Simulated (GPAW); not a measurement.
# MoTe₂ (2H phase): fall of the in-plane electronic dielectric constant under a scissors shift, from one effective oscillator

Semilocal density functionals usually make the gap of a semiconductor too small and its electronic dielectric constant too large. A common repair is the scissors correction: all empty bands are raised by one energy Δ. Anyone who takes a refractive index from such a calculation needs to know how far this lowers it, preferably without repeating the sum over bands. Here the fall is estimated for the layered 2H phase of MoTe₂, with the field in the plane of the layers, from two values of the unshifted spectrum. The first attempt below contains an error, which a check exposes and which is then corrected.

| quantity | symbol | value | unit | origin |
| --- | --- | --- | --- | --- |
| origin of the cell | cell | measured (diffraction) | – | structure |
| k-point mesh of the calculation | k | 12×12×6 | – | setting of the run |
| Lorentzian broadening of the spectrum | η | 0.1 | eV | setting of the run |
| least direct gap on the mesh | E_g^dir | 1.029 | eV | computed [1] |
| scissors shift | Δ | 1.5 | eV | chosen condition |
| static ε₁, unshifted, without local fields | ε(0) | 19.270 | – | computed [2] |
| photon energy below the edge | E_b | 0.5238 | eV | chosen condition |
| ε₁ there, unshifted | ε(E_b) | 20.314 | – | computed [2] |
| static ε₁, unshifted, with local fields (RPA) | ε_LF(0) | 18.34 | – | computed [2] |

[1] Computed: GPAW 26.7.0, DFT, PBE, plane-wave PAW (GPAW data sets), scalar-relativistic, bands on a dense mesh at fixed density.

[2] Computed: GPAW 26.7.0, DFT, PBE, plane-wave PAW (GPAW data sets), scalar-relativistic, linear-response TDDFT, optical limit.

The cell was measured by diffraction; starting structures of one or more of the runs came from the Crystallography Open Database. The shift of 1.5 eV is a chosen value, not a computed self-energy.

## The response as a sum over transitions

A field F cos ωt along x adds eFx cos ωt to the energy of an electron. With E = ħω and E_cv = E_c − E_v, first-order perturbation theory mixes the empty state c into the filled state v with the amplitudes

a± = −(eF/2) x_cv/(E_cv ∓ E)

The oscillating dipole −e⟨x⟩ then has, for each pair of states, the amplitude

e²F|x_cv|² [1/(E_cv − E) + 1/(E_cv + E)] = 2e²F|x_cv|² E_cv/(E_cv² − E²)

Two spins give a factor 2. Division by F and by the crystal volume N_kV gives the susceptibility, and in Gaussian units ε − 1 is 4π times that:

ε(E) − 1 = (16πe²/N_kV) Σ_k,v,c |x_cv|² E_cv/(E_cv² − E²)

ε(0) − 1 = (16πe²/N_kV) Σ_k,v,c |x_cv|²/E_cv

Local fields and the attraction between electron and hole are neglected here. Only vertical transitions enter, so the direct gap matters, although bulk 2H-MoTe₂ has an indirect one.

The next approximation puts all transitions at one energy E₀:

ε(E) − 1 = (ε(0) − 1) E₀²/(E₀² − E²)

The ratio q of the susceptibilities at zero and at E_b is therefore 1 − E_b²/E₀², which gives E₀ = E_b/√(1 − q).

## The oscillator energy

q = (19.270 − 1)/(20.314 − 1) = 0.94595

E₀ = 0.5238 eV/√(1 − 0.94595) = 2.25 eV

The shift moves the oscillator to E₀ + Δ. The ratio of the old energy to the new one is

f = E₀/(E₀ + Δ) = 2.25 eV/(2.25 eV + 1.500 eV) = 0.6000

## First attempt: momentum matrix elements

In an extended crystal it is convenient to use momentum in place of position. For a local potential,

p_cv = i m ω_cv x_cv, with ω_cv = E_cv/ħ

so |x_cv|² = ħ²|p_cv|²/(m²E_cv²), and each term of the static sum is proportional to |p_cv|²/E_cv³. The scissors operator leaves the orbitals alone, so p_cv stays fixed and each term scales with the cube of the energy ratio:

ε_Δ(0) = 1 + (19.270 − 1) × 0.6000³ = 4.946

## A bound that this value breaks

The static sum over |x_cv|²/E_cv allows a test without any oscillator. With unchanged orbitals, x_cv is unchanged and only the denominators grow. A transition keeps the fraction E_cv/(E_cv + Δ) of its contribution, which is smallest at the edge. Placing all the strength there gives a lower bound:

ε_min = 1 + (19.270 − 1) × 1.029/(1.029 + 1.500) = 1 + 18.80/2.529 = 8.434

The value 4.946 lies far below it. The absorption shows the same conflict. The sum above implies

ε₂(E) = (8π²e²/N_kV) Σ_k,v,c |x_cv|² δ(E_cv − E)

A rigid shift should move this spectrum upward with its height kept. The cubic rule lowers the height as well, by the square of the energy ratio.

## The fault and its repair

The elements of p are indeed unchanged, but p/m is no longer the velocity. The scissors operator acts differently on filled and empty states; it is non-local and does not commute with x. The velocity follows from the commutator with the full Hamiltonian:

v_cv = (i/ħ)⟨c|[H_Δ, x]|v⟩ = (i/ħ)(E_cv + Δ) x_cv = (p_cv/m)(E_cv + Δ)/E_cv

The first attempt used the old link between p and x with the new energies. With the correct velocity, two of the three powers of E_cv + Δ cancel, leaving

ε_Δ(0) − 1 = (16πe²/N_kV) Σ_k,v,c |x_cv|²/(E_cv + Δ)

For one oscillator the factor is f, not f³:

ε_Δ(0) = 1 + (19.270 − 1) × 0.6000 = 11.96

This respects the bound. Local fields couple the transitions, so the sum no longer holds strictly; using the same factor for them is a further approximation:

ε_Δ,LF(0) = 1 + (18.34 − 1) × 0.6000 = 11.40

Since n = √ε in this static electronic limit, the refractive index falls by

−δn/n = 100 % × (1 − √(11.40/18.34)) = 21 %

## Against the full sums with shifted bands

| quantity | by hand | reference | unit | hand value less reference |
| --- | --- | --- | --- | --- |
| without local fields, against the sum over states with shifted bands | 11.96 | 12.90 (a) | – | −0.94 (−7.3 %) |
| with local fields, against the RPA calculation with shifted bands | 11.40 | 12.44 (a) | – | −1.0 (−8.4 %) |

(a) Full calculation, as in [2].

The estimated fall in ε is 7.31 without local fields and 6.94 with them; the fuller calculations give about 6.4 and 5.9. The refractive index with local fields falls by about 18 % in the fuller calculation, against the estimated 21 %. Estimate and reference share the PBE description and the value of Δ, so the comparison tests the single oscillator and the common factor, not the shift itself.

The direction of the main miss can be shown. Let ⟨ ⟩ be an average weighted by each transition's share of ε(0) − 1, and let u = 1/E_cv. The exact factor is ⟨1/(1 + Δu)⟩. This function is convex in u, so its average is at least 1/(1 + Δ⟨u⟩). The dispersion at low energy, however, gives 1/E₀² = ⟨u²⟩, which is at least ⟨u⟩². It therefore yields too low an E₀ for this purpose, and the estimate falls too far. Near the present values, a 10 % rise in E₀ raises ε_Δ(0) − 1 by about 4 %; an effective energy higher by roughly a quarter would close the gap.

Local fields add a smaller error of the same sign. Their correction involves at least two responses, one creating the microscopic field and one answering it, so it should shrink faster than the response itself. Taken as the difference between the values without and with local fields, it drops in the fuller calculations from 0.93 to about 0.46, while the common factor leaves 0.56.

## The input that limits the answer

For the stated shift, the oscillator overstates the fall by about 1 in ε. For the real crystal, Δ is the weaker input. It raises the direct gap from 1.029 eV to 2.529 eV, in the blue-green, whereas bulk 2H-MoTe₂ already absorbs in the near infrared. A shift of 1.5 eV is thus too large for this substance, and the shifted constants are not predictions of its measured value. The electron–hole attraction, absent from both calculations, would also raise ε again.

At fixed E₀, ε_Δ(0) − 1 varies as 1/(E₀ + Δ). Lowering Δ by 0.5 eV raises ε_Δ(0) by roughly 1.7, more than the error of the single oscillator.

Wall times in the study that this comes from, which may hold more runs than are used here (GPAW, PBE, Te2Mo, 6 atoms, cutoff 400 eV), all on 1 thread of Arm Neoverse V1, shared host:

| run | k-mesh | local-field cutoff | runs | wall time |
| --- | --- | --- | --- | --- |
| SCF | 9×9×2 | – | 1 | 53 s |
| states at fixed density | 12×12×6 | – | 1 | 19 min |
| dielectric function | 12×12×6 | 30 eV | 2 | 2.3 to 2.4 min each |

Each time is that of one step. Some steps read the files of earlier runs, which need not all be listed here.
